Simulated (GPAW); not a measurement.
# Collinear magnetic orders of PrS with GPAW

Does PrS prefer parallel or opposed moments, or none?

Main program and level: GPAW 26.7.0; PBE with U = 6 eV on Pr f; plane waves with GPAW's PAW setups, scalar-relativistic.

Report form: the programs' logs are mostly left out.

## 1. The starting structure

The structure is cubic, space group Fm-3m (No. 225). The conventional cell has a = 5.733 Å, b = 5.733 Å, c = 5.733 Å, α = 90.00°, β = 90.00°, γ = 90.00°. Nearest to Pr lie 6 S at 2.87 Å. S has 6 Pr at 2.87 Å nearest. Farther neighbours and most contacts between anions are not listed.

As a file:

```
Pr S
1.0
     0.00000    2.86660    2.86660
     2.86660    0.00000    2.86660
     2.86660    2.86660    0.00000
Pr S
1 1
Direct
  0.00000 0.00000 0.00000
  0.50000 0.50000 0.50000
```

## 2. Start 1: ferro +

Parallel moments need no larger cell; this start tests for a ferromagnetic state only. A Hubbard U of customary size acts on the open shell; it was not fitted to this crystal.

The input, order1.py:

```python
import json
import numpy as np
from ase import Atoms
from ase.parallel import paropen, parprint
from gpaw import GPAW

atoms = Atoms(['Pr', 'S'],
    cell=[[0.0, 2.8666, 2.8666],
         [2.8666, 0.0, 2.8666],
         [2.8666, 2.8666, 0.0]],
    scaled_positions=[[0.0, 0.0, 0.0],
         [0.5, 0.5, 0.5]],
    pbc=True,
    magmoms=[2.0, 0.0])
atoms.calc = GPAW(mode={'name': 'pw', 'ecut': 700},
    xc='PBE',
    kpts={'size': (6, 6, 6), 'gamma': True},
    occupations={'name': 'fermi-dirac', 'width': 0.02},
    convergence={'density': 1e-05, 'energy': 1e-05},
    maxiter=200,
    setups={'Pr': ':f,6.0'},
    symmetry={'tolerance': 1e-4},
    txt='order1.txt')
e = atoms.get_potential_energy(force_consistent=True)
res = {'free_energy': e, 'energy_sigma0': atoms.get_potential_energy(), 'fermi_energy': atoms.calc.get_fermi_level()}
res['moments'] = atoms.get_magnetic_moments().tolist()
res['total'] = atoms.get_magnetic_moment()
parprint('site moments (muB):', np.round(res['moments'], 3))
parprint(f"total moment: {res['total']:.3f} muB")
parprint(f'free energy: {e:.6f} eV')
atoms.calc.write('order1.gpw')
with paropen('results.json', 'w') as f:
    json.dump(res, f)
```

Command:

```bash
$ OMP_NUM_THREADS=1 python3 order1.py > order1.log
```

It took 35 s on 1 MPI rank of Arm Neoverse V2, shared host; peak memory 0.2 GiB.

Read from the output:

```
magnetization  : 2.694 μB
final state    : ferromagnetic
largest moment : 2.424 μB
```

After 20 cycles the largest moment stands at 2.42 μB.

## 3. Order 2, typed as antiferro q=(0,1/2,1/2) +-

Another pattern of signs weighs the neighbour shells otherwise.

The cell is doubled to 4 atoms to hold this order. Its mesh is chosen so that both cells sample the same points.

order2.py is the script of step 2 with these lines changed:

```diff
@@ -6,13 +6,15 @@
 
-atoms = Atoms(['Pr', 'S'],
+atoms = Atoms(['Pr', 'Pr', 'S', 'S'],
     cell=[[0.0, 2.8666, 2.8666],
-         [2.8666, 0.0, 2.8666],
-         [2.8666, 2.8666, 0.0]],
+         [5.7332, 0.0, 5.7332],
+         [5.7332, 2.8666, 2.8666]],
     scaled_positions=[[0.0, 0.0, 0.0],
+         [0.0, 0.5, 0.0],
+         [0.5, 0.0, 0.5],
          [0.5, 0.5, 0.5]],
     pbc=True,
-    magmoms=[2.0, 0.0])
+    magmoms=[2.0, -2.0, 0.0, 0.0])
 atoms.calc = GPAW(mode={'name': 'pw', 'ecut': 700},
     xc='PBE',
-    kpts={'size': (6, 6, 6), 'gamma': True},
+    kpts={'size': (6, 3, 6), 'gamma': True},
     occupations={'name': 'fermi-dirac', 'width': 0.02},
@@ -22,3 +24,3 @@
     symmetry={'tolerance': 1e-4},
-    txt='order1.txt')
+    txt='order2.txt')
 e = atoms.get_potential_energy(force_consistent=True)
@@ -30,3 +32,3 @@
 parprint(f'free energy: {e:.6f} eV')
-atoms.calc.write('order1.gpw')
+atoms.calc.write('order2.gpw')
 with paropen('results.json', 'w') as f:
```

Command:

```bash
$ OMP_NUM_THREADS=1 python3 order2.py > order2.log
```

The job ended after 8.4 min (1 MPI rank; peak memory 0.65 GiB).

The program warns that the cell vectors are strongly skewed. A reduced cell would be the safer input.

The run was cut off at its time limit.

The skewed cell forces a large grid; a reduced cell would run far faster.

## 4. Run 3 (antiferro q=(0,0,1/2) +-)

Reversing part of the moments tests the sign of the couplings between them.

The cell is doubled to 4 atoms to hold this order. Its mesh is chosen so that both cells sample the same points.

order3.py is the script of step 3 with these lines changed:

```diff
@@ -8,8 +8,8 @@
     cell=[[0.0, 2.8666, 2.8666],
-         [5.7332, 0.0, 5.7332],
-         [5.7332, 2.8666, 2.8666]],
+         [2.8666, 0.0, 2.8666],
+         [5.7332, 5.7332, 0.0]],
     scaled_positions=[[0.0, 0.0, 0.0],
-         [0.0, 0.5, 0.0],
-         [0.5, 0.0, 0.5],
-         [0.5, 0.5, 0.5]],
+         [0.0, 0.0, 0.5],
+         [0.5, 0.5, 0.25],
+         [0.5, 0.5, 0.75]],
     pbc=True,
@@ -18,3 +18,3 @@
     xc='PBE',
-    kpts={'size': (6, 3, 6), 'gamma': True},
+    kpts={'size': (6, 6, 3), 'gamma': True},
     occupations={'name': 'fermi-dirac', 'width': 0.02},
@@ -24,3 +24,3 @@
     symmetry={'tolerance': 1e-4},
-    txt='order2.txt')
+    txt='order3.txt')
 e = atoms.get_potential_energy(force_consistent=True)
@@ -32,3 +32,3 @@
 parprint(f'free energy: {e:.6f} eV')
-atoms.calc.write('order2.gpw')
+atoms.calc.write('order3.gpw')
 with paropen('results.json', 'w') as f:
```

Command:

```bash
$ OMP_NUM_THREADS=1 python3 order3.py > order3.log
```

Wall time 11 min (1 MPI rank); peak memory 0.39 GiB.

The run was cut off at its time limit.

It was cut off while still iterating. More time helps where the residual falls; where it has stalled, the mixing must change.

## 5. Run 4 (no spin polarisation)

A run without seeds gives the energy of the state without moments.

The input, nospin.py:

```python
import json
import numpy as np
from ase import Atoms
from ase.parallel import paropen, parprint
from gpaw import GPAW

atoms = Atoms(['Pr', 'S'],
    cell=[[0.0, 2.8666, 2.8666],
         [2.8666, 0.0, 2.8666],
         [2.8666, 2.8666, 0.0]],
    scaled_positions=[[0.0, 0.0, 0.0],
         [0.5, 0.5, 0.5]],
    pbc=True)
atoms.calc = GPAW(mode={'name': 'pw', 'ecut': 700},
    xc='PBE',
    kpts={'size': (6, 6, 6), 'gamma': True},
    occupations={'name': 'fermi-dirac', 'width': 0.02},
    convergence={'density': 1e-05, 'energy': 1e-05},
    maxiter=200,
    setups={'Pr': ':f,6.0'},
    symmetry={'tolerance': 1e-4},
    txt='nospin.txt')
e = atoms.get_potential_energy(force_consistent=True)
res = {'free_energy': e, 'energy_sigma0': atoms.get_potential_energy(), 'fermi_energy': atoms.calc.get_fermi_level()}
parprint(f'free energy: {e:.6f} eV')
atoms.calc.write('nospin.gpw')
with paropen('results.json', 'w') as f:
    json.dump(res, f)
```

Command:

```bash
$ OMP_NUM_THREADS=1 python3 nospin.py > nospin.log
```

Run time: 17 s. Hardware: 1 MPI rank; peak memory 0.18 GiB.

Read from the output:

| Item | Value |
| --- | --- |
| final state | non-magnetic (no spin polarisation) |

It lies 3132 meV a seeded atom over the first start.

## 6. Energies of the orders

These are free energies at a smearing of 0.02 eV, so its entropy term is in the differences. They are divided by the number of seeded atoms, so that cells of unlike size compare. Wavevectors q in the names are fractions of the reciprocal vectors of the first run's cell.

Orders:

```tsv
start	final state	typed order kept	energy over the lowest (meV a seeded atom)	largest site moment (μB)	net moment (μB a primitive cell)	mesh matched	CPU time (s)
ferro +	ferromagnetic	yes	0	2.424	2.694	yes	35.21
no spin polarisation	non-magnetic	-	3132	0	0	yes	17.29
```

## 7. Outcome

```
lower run                               : with moments
largest site moment                     : 2.42 μB
next state                              : non-magnetic, 3132 meV a seeded atom higher
run without spin seeds, over the lowest : 3132 meV a seeded atom
```

What this shows: No opposed order could be compared. The parallel start holds moments up to 2.42 μB. 2 starts gave no converged result and are missing from the ranking; a lower order may hide there. Under a U a spinless open shell is left with part-filled orbitals, which the U penalises, so its energy is no clean measure of what the moments gain. No antiferromagnetic order was obtained, so the session says nothing on how the moments order. Open f shells have many stationary orbital fillings, so the state need not be the lowest, and spin-only moments miss the orbital part.

[Logs and program files are shortened in this print: banners, set-up blocks, solver, clock and traceback lines can be left out without a mark of their own.]

[Logs are printed without paths, hosts, clocks, repeated set-up lines and the standing remarks that a program may print on its own settings, such as how far it seeks lower states.]

[Hosts, paths, dates, database ids (printed as entryN), source tags and the programs' standing remarks are cut or masked in the printed files.]

[Where a cell is said to come from a database of computed structures, the database is the Materials Project.]
